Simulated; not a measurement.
**The false plateau in GW convergence: B2O3 (Cmc2_1)**

Can the band sum of G0W0 be converged at a fixed screening cutoff? A test on B2O3 (Cmc2_1).

Main program and level: unnamed code; G0W0 on LDA, plane waves, PAW; PAW set soft_1.

Most raw output is cut from this account.

## 1. The structure

It takes space group Cmc2_1 (No. 36, orthorhombic). The conventional cell has a = 7.817 Å, b = 4.618 Å, c = 4.133 Å, α = 90.00°, β = 90.00°, γ = 90.00°. Nearest to B lie 4 O at 1.38 to 1.51 Å. Nearest to O lie 2 B at 1.38 Å. O has 3 B at 1.50 to 1.51 Å nearest. Farther neighbours and most contacts between anions are not listed.

The cell and positions are those that the Materials Project relaxed with its own functionals (PBE, PBE+U or r2SCAN), kept fixed.

## 2. 59 empty bands, screening to 50 eV

Now the one-shot GW correction: screening in the RPA, then the self-energy of the levels asked for. This step takes PAW set soft_1 files.

The input, input.yaml:

```yaml
crystal:
  lattice:
    - [3.9086529575, -2.3092248122, 0.0]
    - [3.9086529575, 2.3092248122, 0.0]
    - [0.0, 0.0, 4.1334285]
  atoms:
    - { symbol: B, position: [0.32444873, 0.00555993, 0.43220547] }
    - { symbol: B, position: [0.67555127, 0.99444007, 0.93220547] }
    - { symbol: B, position: [0.00555993, 0.32444873, 0.93220547] }
    - { symbol: B, position: [0.99444007, 0.67555127, 0.43220547] }
    - { symbol: O, position: [0.24511893, 0.75488107, 0.49981437] }
    - { symbol: O, position: [0.75488107, 0.24511893, 0.99981437] }
    - { symbol: O, position: [0.66052302, 0.92112219, 0.58158635] }
    - { symbol: O, position: [0.33947698, 0.07887781, 0.08158635] }
    - { symbol: O, position: [0.92112219, 0.66052302, 0.08158635] }
    - { symbol: O, position: [0.07887781, 0.33947698, 0.58158635] }
kpoints:
  mp_grid: { grid: [6, 6, 6] }
hamiltonian:
  xc: lda
  pseudopotentials: { kind: paw, paw: { folder: soft_1 }, xc_functional: pbe }
scf:
  occupations: { method: fixed }
gw:
  n_empty_bands: 59
  ecut_chi: 50
  qp_bands: [v3, c3]
  qp_kpoints: band_edges
  screening: { model: contour_deformation }
```

Started as:

```sh
$ dft run input.yaml --threads 2 --pin off --max-ram 92160MiB --backend cuda --events-out ev --progress --plain --runs-dir out --devices 1 --max-vram 13GiB
```

Run time: 98 s. Hardware: 1 × NVIDIA H100 80GB HBM3 (shared by 6 runs) with 2 threads of AMD EPYC 7R13 (Zen 3), shared host; peak memory 1.2 GiB.

Numbers from this step:

```
bands summed                                 : 83
RPA ε∞ on this mesh (eigenvalues)            : 2.908, 2.957, 3.054
plane waves in the screening matrix          : 71
q-points in the mesh                         : 216
G0W0 gap on the mesh                         : 11.14 eV
k of the valence top                         : 0.1667, -0.1667, 0.3333
k of the conduction bottom                   : 0, 0, 0
starting gap on the mesh                     : 8.388 eV
Z at the valence top                         : 0.8257
Z at the conduction bottom                   : 0.8692
least direct G0W0 gap on the computed points : 11.39 eV
```

The gap on the mesh goes from 8.39 eV to 11.14 eV, a correction of +2.75 eV. Between the two edge states, bare exchange in place of the xc potential would open the gap by 11.53 eV, and correlation takes back 8.78 eV.

## 3. 311 empty bands, screening to 50 eV

input.yaml: that of step 2 with these lines changed.

```diff
@@ -24,3 +24,3 @@
 gw:
-  n_empty_bands: 59
+  n_empty_bands: 311
   ecut_chi: 50
```

Wall time 2.6 min (1 × NVIDIA H100 80GB HBM3 (shared by 6 runs) with 2 threads); peak memory 1.9 GiB; 4.6 min of CPU time.

This step gave:

```yaml
bands_summed: 335
rpa_eps_infinity_on_this_mesh_eigenvalues: 2.919, 2.967, 3.065
plane_waves_in_the_screening_matrix: 71
g0w0_gap_on_the_mesh: 10.95 eV
k_of_the_valence_top: 0.1667, -0.1667, 0.3333
k_of_the_conduction_bottom: 0, 0, 0
starting_gap_on_the_mesh: 8.388 eV
least_direct_g0w0_gap_on_the_computed_points: 11.20 eV
```

Against the run with 6×6×6 mesh, 59 empty bands, screening to 50 eV, PAW set soft_1 files, the gap moves by −0.19 eV.

## 4. 169 empty bands, screening to 100 eV

Bands and screening cutoff are moved together, since each hides the error of the other.

input.yaml: that of step 3 with these lines changed.

```diff
@@ -24,4 +24,4 @@
 gw:
-  n_empty_bands: 311
-  ecut_chi: 50
+  n_empty_bands: 169
+  ecut_chi: 100
   qp_bands: [v3, c3]
```

Run time: 2.6 min. Hardware: 1 × NVIDIA H100 80GB HBM3 (shared by 6 runs) with 2 threads; peak memory 1.6 GiB; 4.3 min of CPU time.

The G0W0 gap on the mesh is 11.053 eV.

## 5. 880 empty bands, screening to 100 eV

input.yaml: that of step 4 with these lines changed.

```diff
@@ -24,3 +24,3 @@
 gw:
-  n_empty_bands: 169
+  n_empty_bands: 880
   ecut_chi: 100
```

Wall time 9.1 min (1 × NVIDIA H100 80GB HBM3 (shared by 6 runs) with 2 threads); peak memory 4.5 GiB.

The G0W0 gap on the mesh is 11.051 eV.

## 6. 59 empty bands, screening to 150 eV

input.yaml: that of step 5 with these lines changed.

```diff
@@ -24,4 +24,4 @@
 gw:
-  n_empty_bands: 880
-  ecut_chi: 100
+  n_empty_bands: 59
+  ecut_chi: 150
   qp_bands: [v3, c3]
```

Elapsed: 60 s, on 1 × NVIDIA H100 80GB HBM3 (shared by 6 runs) with 2 threads; peak memory 1.8 GiB.

The G0W0 gap on the mesh is 11.124 eV.

## 7. 311 empty bands, screening to 150 eV

input.yaml: that of step 6 with these lines changed.

```diff
@@ -24,3 +24,3 @@
 gw:
-  n_empty_bands: 59
+  n_empty_bands: 311
   ecut_chi: 150
```

It took 4.6 min on 1 × NVIDIA H100 80GB HBM3 (shared by 6 runs) with 2 threads; peak memory 2.3 GiB; 8.5 min of CPU time.

The G0W0 gap on the mesh is 11.221 eV.

## 8. 552 empty bands, screening to 220 eV

input.yaml: that of step 7 with these lines changed.

```diff
@@ -24,4 +24,4 @@
 gw:
-  n_empty_bands: 311
-  ecut_chi: 150
+  n_empty_bands: 552
+  ecut_chi: 220
   qp_bands: [v3, c3]
```

The job ended after 8.7 min (1 × NVIDIA H100 80GB HBM3 (shared by 6 runs) with 2 threads; peak memory 4.5 GiB).

The G0W0 gap on the mesh is 11.313 eV.

## 9. 169 empty bands, screening to 300 eV

input.yaml: that of step 8 with these lines changed.

```diff
@@ -24,4 +24,4 @@
 gw:
-  n_empty_bands: 552
-  ecut_chi: 220
+  n_empty_bands: 169
+  ecut_chi: 300
   qp_bands: [v3, c3]
```

Run time: 3.3 min. Hardware: 1 × NVIDIA H100 80GB HBM3 (shared by 6 runs) with 2 threads; peak memory 6.9 GiB.

The G0W0 gap on the mesh is 11.180 eV.

## 10. The grid

Start LDA, 6×6×6 mesh. Times are wall times on 1 × NVIDIA H100 80GB HBM3 (shared by 6 runs) with 2 threads of AMD EPYC 7R13 (Zen 3), shared host, good to a factor of about two.

| cutoff (eV) | plane waves at q = 0 | bands summed | gap (eV) | Σc valence (eV) | Σc conduction (eV) | time |
| --- | --- | --- | --- | --- | --- | --- |
| 50 | 71 | 83 | 11.139 | 4.82 | -3.96 | 98 s |
| 50 | 71 | 335 | 10.947 | 4.57 | -4.40 | 2.6 min |
| 100 | 163 | 193 | 11.053 | 4.68 | -4.19 | 2.6 min |
| 100 | 163 | 904 | 11.051 | 4.49 | -4.37 | 9.1 min |
| 150 | 307 | 83 | 11.124 | 5.05 | -3.75 | 60 s |
| 150 | 307 | 335 | 11.221 | 4.44 | -4.26 | 4.6 min |
| 220 | 565 | 576 | 11.313 | 4.25 | -4.35 | 8.7 min |
| 300 | 891 | 193 | 11.180 | 4.62 | -4.12 | 3.3 min |

## 11. What came out

```yaml
83_bands_50_ev: 11.139 eV
335_bands_50_ev: 10.947 eV
193_bands_100_ev: 11.053 eV
904_bands_100_ev: 11.051 eV
83_bands_150_ev: 11.124 eV
335_bands_150_ev: 11.221 eV
576_bands_220_ev: 11.313 eV
193_bands_300_ev: 11.180 eV
estimated_limit_along_the_diagonal: 11.44 eV
mesh_and_start: 6×6×6, LDA
```

**Reading.** At 50 eV, going from 83 to 335 bands moves the gap by −0.19 eV. At 100 eV, going from 193 to 904 bands moves the gap by −0.003 eV. At 150 eV, going from 83 to 335 bands moves the gap by +0.10 eV. At 83 bands, raising the cutoff from 50 to 150 eV moves it by −0.01 eV. At 335 bands, raising the cutoff from 50 to 150 eV moves it by +0.27 eV. At 193 bands, raising the cutoff from 100 to 300 eV moves it by +0.13 eV. Along the diagonal, where both rise together, the two highest rungs point to 11.44 eV. Gaps are over the mesh's points; an edge off the mesh would be missed. A low cutoff hides what high bands add, so a band series at one cutoff can look settled before the gap is.

[Paths, hosts, dates, memory and timing lines, banners, echoed tables and standing remarks are left out of the program output.]

[Logs are printed without paths, hosts, clocks, repeated set-up lines and the standing remarks that a program may print on its own settings, such as how far it seeks lower states.]

[Runs of the session that timed out or met a known fault of the program may be left out.]

[Cells called generated may have been cut or substituted from an entry of the Crystallography Open Database or the Materials Project.]

[Hosts, paths, dates, database ids (printed as entryN), source tags and the programs' standing remarks are cut or masked in the printed files.]
